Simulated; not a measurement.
**Charge state −2 of O_i (7-fold void) in Li3VO4 (Pmn2_1)**

How does the lattice of Li3VO4 (Pmn2_1) respond to O_i (7-fold void) at charge −2, and which states lie at the filling edge? The model is a cell of 64 host atoms with 1 O put in.

Main program and level: unnamed code; plane-wave PAW DFT, PBEsol; relaxation and single points of a defect supercell at fixed charge in a uniform background.

## 1. Set-up

The cell holds 65 atoms: 24 Li, 8 V and 33 O. Its edges and angles: a = 9.648 Å, b = 9.648 Å, c = 9.648 Å, α = 98.7°, β = 111.7°, γ = 118.7°. It derives from Li3VO4 (space group Pmn2_1). Nearest the centre at fractional (0.656, 0.388, 0.268): O65 at 0.00 Å, O37 at 2.05 Å, Li4 at 2.06 Å, Li15 at 2.06 Å, O47 at 2.07 Å, O51 at 2.07 Å, Li23 at 2.08 Å, V28 at 2.27 Å. The cell carries charge −2.

The host's dielectric constants go in as inputs: (3.25, 3.13, 3.33) for the electrons alone, (6.65, 6.29, 7.70) with the ions, from a response run on this crystal (DFPT, PBEsol) at that run's own cell.

The cell's shortest repeat is 9.6 Å.

The total moment is held at 2 μB.

## 2. Relaxing the atoms, PBEsol

Each atom starts 0.05 Å or so off its site in a random direction: a symmetric start keeps its symmetry, and would miss off-centre moves and Jahn–Teller distortions. Forces are taken at one point at (¼, ¼, ¼). The cell holds 2 electrons more than the neutral one, with a uniform background that keeps it neutral on the whole. The moment is locked at 2 μB to get this spin state; other moments, where tried, are runs of their own.

The input, qm2_M2.relax/input.yaml:

```yaml
crystal:
  lattice:
    - [-6.28601216, 5.41796067, 4.92165736]
    - [6.28601216, -5.41796067, 4.92165736]
    - [6.28601216, 5.41796067, -4.92165736]
  atoms:
    - { symbol: Li, position: [0.33914451, 0.12883353, 0.45779915] }
    - { symbol: Li, position: [0.33914451, 0.62883353, 0.95779915] }
    - { symbol: Li, position: [0.83914451, 0.12883353, 0.95779915] }
    - { symbol: Li, position: [0.83914451, 0.62883353, 0.45779915] }
    - { symbol: Li, position: [0.42103438, 0.38134536, 0.29220085] }
    - { symbol: Li, position: [0.42103438, 0.88134536, 0.79220085] }
    - { symbol: Li, position: [0.92103438, 0.38134536, 0.79220085] }
    - { symbol: Li, position: [0.92103438, 0.88134536, 0.29220085] }
    - { symbol: Li, position: [0.42103438, 0.12883353, 0.03968902] }
    - { symbol: Li, position: [0.42103438, 0.62883353, 0.53968902] }
    - { symbol: Li, position: [0.92103438, 0.12883353, 0.53968902] }
    - { symbol: Li, position: [0.92103438, 0.62883353, 0.03968902] }
    - { symbol: Li, position: [0.33914451, 0.38134536, 0.71031098] }
    - { symbol: Li, position: [0.33914451, 0.88134536, 0.21031098] }
    - { symbol: Li, position: [0.83914451, 0.38134536, 0.21031098] }
    - { symbol: Li, position: [0.83914451, 0.88134536, 0.71031098] }
    - { symbol: Li, position: [0.08861835, 0.25533765, 0.33328069] }
    - { symbol: Li, position: [0.08861835, 0.75533765, 0.83328069] }
    - { symbol: Li, position: [0.58861835, 0.25533765, 0.83328069] }
    - { symbol: Li, position: [0.58861835, 0.75533765, 0.33328069] }
    - { symbol: Li, position: [0.17205696, 0.25533765, 0.91671931] }
    - { symbol: Li, position: [0.17205696, 0.75533765, 0.41671931] }
    - { symbol: Li, position: [0.67205696, 0.25533765, 0.41671931] }
    - { symbol: Li, position: [0.67205696, 0.75533765, 0.91671931] }
    - { symbol: V, position: [0.08546854, 0.00052658, 0.08494196] }
    - { symbol: V, position: [0.08546854, 0.50052658, 0.58494196] }
    - { symbol: V, position: [0.58546854, 0.00052658, 0.58494196] }
    - { symbol: V, position: [0.58546854, 0.50052658, 0.08494196] }
    - { symbol: V, position: [0.16558462, 0.00052658, 0.66505804] }
    - { symbol: V, position: [0.16558462, 0.50052658, 0.16505804] }
    - { symbol: V, position: [0.66558462, 0.00052658, 0.16505804] }
    - { symbol: V, position: [0.66558462, 0.50052658, 0.66505804] }
    - { symbol: O, position: [0.21519257, 0.1676592, 0.27234663] }
    - { symbol: O, position: [0.21519257, 0.6676592, 0.77234663] }
    - { symbol: O, position: [0.71519257, 0.1676592, 0.77234663] }
    - { symbol: O, position: [0.71519257, 0.6676592, 0.27234663] }
    - { symbol: O, position: [0.41314872, 0.32682811, 0.08632061] }
    - { symbol: O, position: [0.41314872, 0.82682811, 0.58632061] }
    - { symbol: O, position: [0.91314872, 0.32682811, 0.58632061] }
    - { symbol: O, position: [0.91314872, 0.82682811, 0.08632061] }
    - { symbol: O, position: [0.21519257, 0.44284594, 0.54753337] }
    - { symbol: O, position: [0.21519257, 0.94284594, 0.04753337] }
    - { symbol: O, position: [0.71519257, 0.44284594, 0.04753337] }
    - { symbol: O, position: [0.71519257, 0.94284594, 0.54753337] }
    - { symbol: O, position: [0.14531257, 0.44284594, 0.97765337] }
    - { symbol: O, position: [0.14531257, 0.94284594, 0.47765337] }
    - { symbol: O, position: [0.64531257, 0.44284594, 0.47765337] }
    - { symbol: O, position: [0.64531257, 0.94284594, 0.97765337] }
    - { symbol: O, position: [0.14531257, 0.1676592, 0.70246663] }
    - { symbol: O, position: [0.14531257, 0.6676592, 0.20246663] }
    - { symbol: O, position: [0.64531257, 0.1676592, 0.20246663] }
    - { symbol: O, position: [0.64531257, 0.6676592, 0.70246663] }
    - { symbol: O, position: [0.37002561, 0.05452162, 0.81550399] }
    - { symbol: O, position: [0.37002561, 0.55452162, 0.31550399] }
    - { symbol: O, position: [0.87002561, 0.05452162, 0.31550399] }
    - { symbol: O, position: [0.87002561, 0.55452162, 0.81550399] }
    - { symbol: O, position: [0.48901763, 0.05452162, 0.43449601] }
    - { symbol: O, position: [0.48901763, 0.55452162, 0.93449601] }
    - { symbol: O, position: [0.98901763, 0.05452162, 0.93449601] }
    - { symbol: O, position: [0.98901763, 0.55452162, 0.43449601] }
    - { symbol: O, position: [0.49050749, 0.32682811, 0.66367939] }
    - { symbol: O, position: [0.49050749, 0.82682811, 0.16367939] }
    - { symbol: O, position: [0.99050749, 0.32682811, 0.16367939] }
    - { symbol: O, position: [0.99050749, 0.82682811, 0.66367939] }
    - { symbol: O, position: [0.655866, 0.388351, 0.267515] }
  host:
    repeats: [1, 1, 1]
    atoms:
      - { symbol: Li, position: [0.33914451, 0.12883353, 0.45779915] }
      - { symbol: Li, position: [0.33914451, 0.62883353, 0.95779915] }
      # ... 62 more atoms of the perfect host
total_charge: -2
basis:
  ecutwfc: 420
  xc_grid: 2
hamiltonian:
  xc: pbesol
kpoints:
  mp_grid: { grid: [1, 1, 1], shift: [0.25, 0.25, 0.25] }
magnetization:
  spin_polarized: true
  initial_magnetization: 2
  spin_locking: { lock_magnetization: hard }
scf:
  occupations: { method: fixed }
  max_iter: 60
output:
  forces: true
  charged_corrections:
    epsilon: [3.25, 3.13, 3.33]
    static_epsilon: [6.65, 6.29, 7.7]
    defect_position: [0.655866, 0.388351, 0.267515]
relax:
  f_tol: 0.02
  max_steps: 80
  random_displacement: { amplitude: 0.05, seed: 8056 }
checkpoint:
  write: "../qm2_M2.relax.run"
  compress: false
  write_wavefunctions: true
  write_every: 100000
```

The run is started by

```sh
$ dft run input.yaml --threads 4 --pin off --max-ram 7536MiB --backend cpu --events-out ev --progress --plain --runs-dir out
```

Numbers of over 12 decimals in the logs are rounded to 6 here.

Log:

```text
[... repeated set-up lines and file paths are left out, and long positions are rounded to six places ...]
Engine: dft, aarch64-unknown-linux-gnu
Pseudopotentials: kind: paw
Pseudopotential: Li, paw, valence charge 3, recommended cutoff 420 eV (normal), Li.paw
Pseudopotential: V, paw, valence charge 13, recommended cutoff 420 eV (normal), V.paw
Pseudopotential: O, paw, valence charge 6, recommended cutoff 420 eV (normal), O.paw
Functional definition: PBEsol
  exchange = pbesol_x
  correlation = pbesol_c
Crystal: 65 atoms, lattice volume = 670.475 Å³
Basis set: ecut = 420 eV, 13091 PW (Γ), exchange–correlation on 144×144×144 points (8 copies of the dense FFT grid, shifted against one another)
Bands: 254, of which v1, the nominal top of the filled ones, is band 188 counted from 1 (187 counted from 0)
Symmetry: 1 space group operations
k-points: 1
Non-local potential: Li, projectors of the file, l = 0: 3, l = 1: 2, l = 2: 1
Non-local potential: V, projectors of the file, l = 0: 3, l = 1: 2, l = 2: 3, l = 3: 1
Non-local potential: O, projectors of the file, l = 0: 2, l = 1: 2, l = 2: 1
PAW form: soft (Blöchl's): semilocal exchange-correlation on the pseudo side does not see the compensation charge
PAW frozen core: V, regenerated for the run's functional, and the local potential with it (the file was generated under x = pbe(κ = 0.804, μ = 0.219515), c = pbe(β = 0.066725))
PAW frozen core: O, regenerated for the run's functional, and the local potential with it (the file was generated under x = pbe(κ = 0.804, μ = 0.219515), c = pbe(β = 0.066725))
PAW one-centre angular grid: Li, 110 points (default); XC on 64 Gauss nodes
PAW one-centre angular grid: V, 590 points (default); XC on 64 Gauss nodes
PAW one-centre angular grid: O, 110 points (default); XC on 64 Gauss nodes
Initial density: superposition of atomic densities (chi_scale 0.1, normalization cell, long waves kept (reshape's long-wave potential 0.24 eV rms))
Starting moments: Σ|m| = 2 μB on 65 of 65 sites
Initial wavefunctions: pseudopotential atomic-orbital guess
Functional: x = pbesol(κ = 0.804, μ = 0.123457), c = pbesol(β = 0.046)
SCF iter   1: F=—  HF=-46524.667588 eV  |F-HF|=—  |Δ(HF+E_count)|=         —  Δρ=7.38e-2 (↑7.38e-2 ↓7.00e-2)  dr2=2.47e2  dr2_m=6.48e-1  M=2.000 μB ∫|m|=2.032 μB  β_m=0.30  ethr=3.10e-3  ⟨swp⟩=4.0  Hψ=1290  notcnv=0  defer=104
preconditioner: auto → Resta (q_TF=auto, 2.478 Å⁻¹)  ε∞=5.0  [insulator: Δε(μ)=0.030 eV  Ē_g=11.599 eV  n_scr=170 (ndim 8)  ℏωp=23.3 eV  f_vac=0.000  ε∞_Penn≈5.0]
spin=Collinear: Resta preconditioning applied to the charge; magnetization (m = ρ↑ − ρ↓) channel mixes plain (no charge-response kernel on spin).
SCF iter   2: F=—  HF=-46527.327649 eV  |F-HF|=—  |Δ(HF+E_count)|=    2.66e0  Δρ=5.27e-2 (↑5.27e-2 ↓5.13e-2)  dr2=8.81e1  dr2_m=1.05e0  M=2.000 μB ∫|m|=2.088 μB  β_m=0.25  ethr=3.10e-3  ⟨swp⟩=3.0  Hψ=1123  notcnv=0  defer=116
SCF iter   3: F=—  HF=-46517.141054 eV  |F-HF|=—  |Δ(HF+E_count)|=    1.02e1  Δρ=3.61e-2 (↑3.61e-2 ↓2.81e-2)  dr2=2.89e1  dr2_m=1.13e0  M=2.000 μB ∫|m|=2.113 μB  β_m=0.48  ethr=3.10e-3  ⟨swp⟩=2.5  Hψ=903  notcnv=0  defer=116
SCF iter   4: F=—  HF=-46516.381503 eV  |F-HF|=—  |Δ(HF+E_count)|=   7.60e-1  Δρ=3.68e-2 (↑3.68e-2 ↓2.14e-2)  dr2=2.58e1  dr2_m=1.08e0  M=2.000 μB ∫|m|=2.149 μB  β_m=0.42  ethr=3.10e-3  ⟨swp⟩=2.5  Hψ=906  notcnv=0  defer=123
SCF iter   5: F=—  HF=-46516.867788 eV  |F-HF|=—  |Δ(HF+E_count)|=   4.86e-1  Δρ=5.63e-2 (↑5.63e-2 ↓4.15e-2)  dr2=9.77e1  dr2_m=1.04e0  M=2.000 μB ∫|m|=2.271 μB  β_m=0.42  ethr=3.10e-3  ⟨swp⟩=2.5  Hψ=827  notcnv=0  defer=123  recentre
SCF iter   6: F=—  HF=-46515.133231 eV  |F-HF|=—  |Δ(HF+E_count)|=    1.73e0  Δρ=2.94e-2 (↑2.94e-2 ↓1.30e-2)  dr2=1.42e1  dr2_m=9.05e-1  M=2.000 μB ∫|m|=2.305 μB  β_m=0.34  ethr=3.10e-3  ⟨swp⟩=2.0  Hψ=899  notcnv=0  defer=119
SCF iter   7: F=—  HF=-46514.374883 eV  |F-HF|=—  |Δ(HF+E_count)|=   7.58e-1  Δρ=2.46e-2 (↑2.46e-2 ↓8.79e-3)  dr2=9.32e0  dr2_m=7.27e-1  M=2.000 μB ∫|m|=2.322 μB  β_m=0.28  ethr=3.10e-3  ⟨swp⟩=1.5  Hψ=528  notcnv=0  defer=128
SCF iter   8: F=—  HF=-46514.015045 eV  |F-HF|=—  |Δ(HF+E_count)|=   3.60e-1  Δρ=2.37e-2 (↑2.37e-2 ↓6.09e-3)  dr2=7.04e0  dr2_m=8.54e-1  M=2.000 μB ∫|m|=2.434 μB  β_m=0.42  ethr=2.48e-3  ⟨swp⟩=2.0  Hψ=408  notcnv=0  defer=131
SCF iter   9: F=—  HF=-46514.086291 eV  |F-HF|=—  |Δ(HF+E_count)|=   7.12e-2  Δρ=2.27e-2 (↑2.27e-2 ↓5.85e-3)  dr2=6.84e0  dr2_m=7.26e-1  M=2.000 μB ∫|m|=2.385 μB  β_m=0.38  ethr=1.87e-3  ⟨swp⟩=3.0  Hψ=538  notcnv=0  defer=124
SCF iter  10: F=—  HF=-46513.938563 eV  |F-HF|=—  |Δ(HF+E_count)|=   1.48e-1  Δρ=2.14e-2 (↑2.14e-2 ↓3.76e-3)  dr2=4.54e0  dr2_m=7.12e-1  M=2.000 μB ∫|m|=2.414 μB  β_m=0.37  ethr=1.82e-3  ⟨swp⟩=4.0  Hψ=675  notcnv=0  defer=119
SCF iter  11: F=—  HF=-46513.814382 eV  |F-HF|=—  |Δ(HF+E_count)|=   1.24e-1  Δρ=1.74e-2 (↑1.74e-2 ↓3.58e-3)  dr2=3.82e0  dr2_m=4.50e-1  M=2.000 μB ∫|m|=2.353 μB  β_m=0.33  ethr=1.21e-3  ⟨swp⟩=2.5  Hψ=497  notcnv=0  defer=116
SCF iter  12: F=—  HF=-46513.880217 eV  |F-HF|=—  |Δ(HF+E_count)|=   6.58e-2  Δρ=1.92e-2 (↑1.92e-2 ↓2.52e-3)  dr2=3.52e0  dr2_m=5.58e-1  M=2.000 μB ∫|m|=2.390 μB  β_m=0.29  ethr=1.02e-3  ⟨swp⟩=2.0  Hψ=475  notcnv=0  defer=118
SCF iter  13: F=—  HF=-46513.825543 eV  |F-HF|=—  |Δ(HF+E_count)|=   5.47e-2  Δρ=1.48e-2 (↑1.48e-2 ↓2.19e-3)  dr2=2.19e0  dr2_m=3.42e-1  M=2.000 μB ∫|m|=2.334 μB  β_m=0.65  ethr=9.36e-4  ⟨swp⟩=1.5  Hψ=466  notcnv=0  defer=120
SCF iter  14: F=—  HF=-46513.896109 eV  |F-HF|=—  |Δ(HF+E_count)|=   7.06e-2  Δρ=1.80e-2 (↑1.80e-2 ↓2.44e-3)  dr2=3.69e0  dr2_m=4.53e-1  M=2.000 μB ∫|m|=2.374 μB  β_m=0.37  ethr=5.82e-4  ⟨swp⟩=2.5  Hψ=878  notcnv=0  defer=117
SCF iter  15: F=—  HF=-46513.807728 eV  |F-HF|=—  |Δ(HF+E_count)|=   8.84e-2  Δρ=1.92e-2 (↑1.92e-2 ↓1.27e-3)  dr2=4.43e0  dr2_m=5.56e-1  M=2.000 μB ∫|m|=2.414 μB  β_m=0.37  ethr=5.82e-4  ⟨swp⟩=1.5  Hψ=469  notcnv=0  defer=119
SCF iter  16: F=—  HF=-46513.796320 eV  |F-HF|=—  |Δ(HF+E_count)|=   1.14e-2  Δρ=1.76e-2 (↑1.76e-2 ↓1.51e-3)  dr2=3.76e0  dr2_m=4.62e-1  M=2.000 μB ∫|m|=2.376 μB  β_m=0.27  ethr=5.82e-4  ⟨swp⟩=2.0  Hψ=410  notcnv=0  defer=121
SCF iter  17: F=—  HF=-46513.783865 eV  |F-HF|=—  |Δ(HF+E_count)|=   1.25e-2  Δρ=1.34e-2 (↑1.34e-2 ↓8.00e-4)  dr2=1.97e0  dr2_m=2.79e-1  M=2.000 μB ∫|m|=2.323 μB  β_m=0.21  ethr=5.82e-4  ⟨swp⟩=1.5  Hψ=472  notcnv=0  defer=116
SCF iter  18: F=—  HF=-46513.769796 eV  |F-HF|=—  |Δ(HF+E_count)|=   1.41e-2  Δρ=1.01e-2 (↑1.01e-2 ↓6.48e-4)  dr2=1.14e0  dr2_m=1.58e-1  M=2.000 μB ∫|m|=2.284 μB  β_m=0.35  ethr=5.25e-4  ⟨swp⟩=1.0  Hψ=398  notcnv=0  defer=111
[...]
SCF iter  19: F=—  HF=-46516.983428 eV  |F-HF|=—  |Δ(HF+E_count)|=   3.57e-9  Δρ=1.40e-5 (↑1.40e-5 ↓2.06e-6)  dr2=2.02e-6  dr2_m=3.07e-7  M=2.000 μB ∫|m|=2.185 μB  β_m=0.16  ethr=1.17e-10  ⟨swp⟩=1.5  Hψ=530  notcnv=0  defer=112
iter 20 did not close the SCF: its close was put off for a magnetic moment that had not settled (scf_convergence_deferred on its scf_iter line)
SCF iter  20: F=-46516.983428 eV  HF=-46516.983428 eV  |F-HF|=4.95e-8  |Δ(HF+E_count)|=   2.16e-8  Δρ=2.86e-6 (↑2.86e-6 ↓2.33e-6)  dr2=8.65e-8  dr2_m=1.46e-8  M=2.000 μB ∫|m|=2.185 μB  β_m=0.23  ethr=2.66e-11  ⟨swp⟩=2.0  Hψ=930  notcnv=0
SCF iter  21: F=—  HF=-46516.983428 eV  |F-HF|=—  |Δ(HF+E_count)|=   5.51e-9  Δρ=5.79e-6 (↑5.79e-6 ↓1.66e-6)  dr2=2.93e-7  dr2_m=5.94e-8  M=2.000 μB ∫|m|=2.185 μB  β_m=0.61  ethr=2.30e-11  ⟨swp⟩=1.0  Hψ=398  notcnv=0  defer=113  recentre
SCF iter  22: F=—  HF=-46516.983428 eV  |F-HF|=—  |Δ(HF+E_count)|=   4.61e-8  Δρ=9.92e-6 (↑9.92e-6 ↓1.69e-6)  dr2=1.19e-6  dr2_m=1.27e-7  M=2.000 μB ∫|m|=2.185 μB  β_m=0.39  ethr=2.30e-11  ⟨swp⟩=2.0  Hψ=726  notcnv=0  defer=113
SCF iter  23: F=—  HF=-46516.983428 eV  |F-HF|=—  |Δ(HF+E_count)|=   2.63e-8  Δρ=8.12e-6 (↑8.12e-6 ↓6.77e-7)  dr2=7.99e-7  dr2_m=9.68e-8  M=2.000 μB ∫|m|=2.185 μB  β_m=0.30  ethr=2.30e-11  ⟨swp⟩=2.0  Hψ=760  notcnv=0  defer=113
SCF iter  24: F=—  HF=-46516.983428 eV  |F-HF|=—  |Δ(HF+E_count)|=   1.62e-9  Δρ=7.34e-6 (↑7.34e-6 ↓5.91e-7)  dr2=6.31e-7  dr2_m=7.88e-8  M=2.000 μB ∫|m|=2.185 μB  β_m=0.19  ethr=2.30e-11  ⟨swp⟩=2.0  Hψ=496  notcnv=0  defer=113
iter 25 did not close the SCF: its close was put off for a magnetic moment that had not settled (scf_convergence_deferred on its scf_iter line)
SCF iter  25: F=-46516.983428 eV  HF=-46516.983428 eV  |F-HF|=8.18e-8  |Δ(HF+E_count)|=   9.21e-9  Δρ=3.10e-6 (↑3.10e-6 ↓4.82e-7)  dr2=9.57e-8  dr2_m=1.55e-8  M=2.000 μB ∫|m|=2.185 μB  β_m=0.17  ethr=2.30e-11  ⟨swp⟩=1.0  Hψ=928  notcnv=0
iter 26 did not close the SCF: its close was put off for a magnetic moment that had not settled (scf_convergence_deferred on its scf_iter line)
SCF iter  26: F=-46516.983428 eV  HF=-46516.983428 eV  |F-HF|=5.54e-8  |Δ(HF+E_count)|=   1.02e-9  Δρ=2.26e-6 (↑2.26e-6 ↓5.11e-7)  dr2=6.28e-8  dr2_m=7.75e-9  M=2.000 μB ∫|m|=2.185 μB  β_m=0.13  ethr=2.30e-11  ⟨swp⟩=1.0  Hψ=918  notcnv=0
SCF iter  27: F=-46516.983428 eV  HF=-46516.983428 eV  |F-HF|=8.66e-10  |Δ(HF+E_count)|=  7.57e-10  Δρ=5.67e-7 (↑5.67e-7 ↓2.49e-7)  dr2=1.86e-9  dr2_m=4.70e-10  M=2.000 μB ∫|m|=2.185 μB  ethr=1.67e-11  ⟨swp⟩=1.0  Hψ=914  notcnv=0
SCF 9 converged in 27 iterations: F = -46516.983428 eV  dr2 = 1.86e-9
relax step   9: F+E_penalty+E_count = -46516.98342806 eV  Δ(F+E_penalty+E_count) = -1.190e-4 eV  max|allowed force component| = 6.389e-3 eV/Å  Δτ_max = 0.0027 Å  (27 SCF iters, accepted)
NSCF: frozen V_eff on 1 k-points
the band table was solved once a step of the walk had ended and its energy, with any forces and stress, was formed, with the checks that follow a solve (2111 applications of the Hamiltonian). They found nothing against the state; [...]
SCF converged after 27 iterations
Stability checked in part: among states of this total moment the steps that led to this state did not find it unstable. No probe was made; neither looks for a lower state of another moment (fixed_total_moment; see scf.lower_state_search)
Magnetization: 2.0000 μB (189.0000 up, 187.0000 down)
Absolute magnetization: 2.1925 μB (∫|ρ↑−ρ↓|, with the PAW one-centre terms)
Spin contamination: 0.0080 ħ² per cell (⟨S²⟩ above its minimum at these occupations)
Per-site moments (μB) at R_I (Å): [(0.000512652, 0.805296), (5.330276329208735e-5, 0.791964), (0.000513201, 0.804500), [... 62 left out ...]
Free energy (F): -46516.983428 eV
Harris-Foulkes:  -46516.983428 eV  (|F-HF|=8.66e-10)
Internal energy: -46516.983428 eV  (E = F + TS)
E sigma→0 (E₀):  -46516.983428 eV
Fermi energy:    6.528150 (↑ 7.272144, ↓ 4.376438) eV
--- Per-component energies (eV) ---
  E_band       = -4863.588161
  E_kinetic    = 9035.344901
  E_local      = -29197.814867  (includes V_loc(G=0)·N_el)
  E_nonlocal   = 418.413468
  E_hartree    = 11330.168947
  E_xc         = -3722.755201
  E_vxc        = -4770.437682  (∫ρ·V_xc dr)
  E_paw        = -14172.745509  (= ΣΔE_a)
  E_vpaw       = -3009.515787  (= ΣTr[D̂ρ^β])
  E_aug_tail   = 0.083928  (compensation charges beyond the density's cutoff)
  E_ewald      = -20210.041028
  E_core_change = 2.361934  (= ΣΔE_core)
  E_smearing   = -0.000000  (= −TS)
  E_closure    = 0.000000  (closes the sum)
  E_deformation_potential = -30.332987  (in the stress; not in F)
  Σ components = -46516.983428   (vs F -46516.983428, Δ=0.00e0)
--- Forces (eV/Å), atoms counted from 1 ---
  atom   1  Li     0.00033249     0.00064534     0.00210627
  atom   2  Li    -0.00057163     0.00076556     0.00122643
  [... 1 atom left out ...]
  atom   4  Li     0.00030423    -0.00086843    -0.00206573
  atom   5  Li     0.00095298     0.00100787     0.00005276
  [... 3 atoms left out ...]
  atom   9  Li    -0.00113693     0.00034743    -0.00015642
  [... 5 atoms left out ...]
  atom  15  Li    -0.00077014    -0.00121868    -0.00148723
  [... 7 atoms left out ...]
  atom  23  Li     0.00032001    -0.00028885    -0.00200188
  [... 4 atoms left out ...]
  atom  28  V     -0.00086354    -0.00054292     0.00249694
  [... 8 atoms left out ...]
  atom  37  O      0.00049070     0.00561891    -0.00076857
  [... 9 atoms left out ...]
  atom  47  O     -0.00279101    -0.00239786     0.00118914
  [... 3 atoms left out ...]
  atom  51  O      0.00543276    -0.00142928     0.00222465
  [... 13 atoms left out ...]
  atom  65  O     -0.00132601     0.00256220     0.00548038
  max |Σ_I F_I| component: 3.21e-6 eV/Å
--- Charged-cell corrections in eV (Makov–Payne, q = -2.000 e, ε = [6.650, 6.290, 7.700]) ---
  F (periodic)     = -46516.983428  (uncorrected; the corrections below are reported, never added to it)
  E_corr1          = +1.382556  (monopole, q²α_M/2ε̄L, of the cell on which ε is isotropic)
  F Makov-Payne    = -46515.600872  (F + E_corr1; no measured alignment; for a localised charge, not one spread in a band: unchecked)
  no potential alignment in this run, which stands beside a crystal: run the host's input off dft write-host-input, and read the two finished runs by dft place-levels (neither reads a slab, a wire or a sheet, whose cell leaves a vacuum)
--- Band table (eV) ---
  k-point 0 ↑: bands = ["-59.6439", "-59.5666", "-59.5640", "-59.5382", [... 246 left out ...] "13.9577", "14.0595", "14.1223", "14.1756"]
  k-point 0 ↓: bands = ["-59.5544", "-59.5514", "-59.5479", "-59.3766", [... 246 left out ...] "13.9731", "14.0721", "14.1431", "14.1918"]
--- Relaxed structure (9 steps of the walk, 9 accepted, 0 SCFs on fresh bases) ---
  F+E_penalty+E_count = -46516.98342806 eV   max|allowed force component| = 6.389e-3 eV/Å
  atoms:
    - { symbol: Li, position: [0.347033, 0.136910, 0.462690] }
    - { symbol: Li, position: [0.339228, 0.618101, 0.958273] }
    [... 1 atom left out ...]
    - { symbol: Li, position: [0.820113, 0.612472, 0.441520] }
    - { symbol: Li, position: [0.430671, 0.381317, 0.286978] }
    [... 3 atoms left out ...]
    - { symbol: Li, position: [0.430697, 0.143613, 0.049255] }
    [... 5 atoms left out ...]
    - { symbol: Li, position: [0.820172, 0.378270, 0.207408] }
    [... 7 atoms left out ...]
    - { symbol: Li, position: [0.661712, 0.262731, 0.398849] }
    [... 4 atoms left out ...]
    - { symbol: V, position: [0.599173, 0.502086, 0.096913] }
    [... 8 atoms left out ...]
    - { symbol: O, position: [0.373745, 0.324934, 0.048794] }
    [... 9 atoms left out ...]
    - { symbol: O, position: [0.649423, 0.451859, 0.502195] }
    [... 3 atoms left out ...]
    - { symbol: O, position: [0.649057, 0.146842, 0.197224] }
    [... 13 atoms left out ...]
    - { symbol: O, position: [0.603088, 0.372128, 0.230810] }
```

Wall time 6.6 min (4 threads of Arm Neoverse V1, shared host); peak memory 2.2 GiB; 26 min of CPU time.

(Continued in part 2 of 2.)

[Logs are printed without paths, hosts, clocks, repeated set-up lines and the standing remarks that a program may print on its own settings, such as how far it seeks lower states.]

[Hosts, paths, dates, database ids (printed as entryN), source tags and the programs' standing remarks are cut or masked in the printed files.]

[A defect's name tells the site on which it was built; relaxed atoms can leave that site.]

[For some hosts the program warned that the k-mesh of the response run may be too coarse for force constants and the static dielectric constant; such warnings are not shown here.]
